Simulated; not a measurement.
Entries from a set of simulations; values are calculated unless marked as measured.

```cif
data_cahg
_symmetry_space_group_name_H-M 'Pm-3m'
_symmetry_Int_Tables_number 221
_cell_length_a 3.7181
_cell_length_b 3.7181
_cell_length_c 3.7181
_cell_angle_alpha 90.000
_cell_angle_beta 90.000
_cell_angle_gamma 90.000
_cell_volume 51.40
loop_
_atom_site_label
_atom_site_type_symbol
_atom_site_symmetry_multiplicity
_atom_site_Wyckoff_symbol
_atom_site_fract_x
_atom_site_fract_y
_atom_site_fract_z
_atom_site_occupancy
Ca1 Ca 1 a 0.00000 0.00000 0.00000 1
Hg1 Hg 1 b 0.50000 0.50000 0.50000 1
_calc_subject 'CaHg (Pm-3m): phonons and vibrational spectra'
_calc_method 'DFT PBEsol, scalar-relativistic, plane waves, PAW; PAW set soft_1'
_calc_program 'unnamed code'
_calc_settings_of_one_run 'cutoff 420 eV, 12×12×12 k-mesh, 4×4×4 q-mesh, Methfessel-Paxton occupations, smearing width 0.2 eV, PAW set soft 1'
_calc_cost '4 runs, 13 min in all on 4 threads of Arm Neoverse N1, shared host (the runs of this entry)'
_calc_notes 'With no gap, or one that is small against the smearing, the frequencies hang on the k mesh and the smearing, most of all near Kohn anomalies. Spin-orbit coupling is left out, which can matter for the heavy elements here. The PAW files were made for PBE and serve the other functionals too. These are harmonic frequencies at zero temperature: anharmonic shifts, linewidths and thermal expansion are left out.'
_calc_space_group_after_relaxation_within_0p01_a 'Pm-3m'
_calc_volume_per_atom '25.7 Å³'
_calc_electronic_character 'no gap on this mesh'
_calc_highest_optical_mode_at_the_zone_centre_no_lo_to_term '133 cm⁻¹'
_calc_lowest_optical_zone_centre_mode '133 cm⁻¹'
_calc_lowest_mode_on_the_q_mesh_acoustic_modes_at_gamma_apart '32.9 cm⁻¹'
_calc_highest_frequency_on_the_path_or_at_a_solved_wavevector '184 cm⁻¹'
_calc_zero_point_energy_per_atom '18.8 meV'
_calc_heat_capacity_at_300_k '24.3 J/(mol atoms K)'
_calc_vibrational_entropy_at_300_k '47.9 J/(mol atoms K)'
_calc_debye_temperature_second_moment '215 K'
_calc_imaginary_modes_on_the_4x4x4_q_mesh 'none'
```

[Logs are printed without paths, hosts, clocks, repeated set-up lines and the standing remarks that a program may print on its own settings, such as how far it seeks lower states.]

[Hosts, paths, dates, database ids (printed as entryN), source tags and the programs' standing remarks are cut or masked in the printed files.]
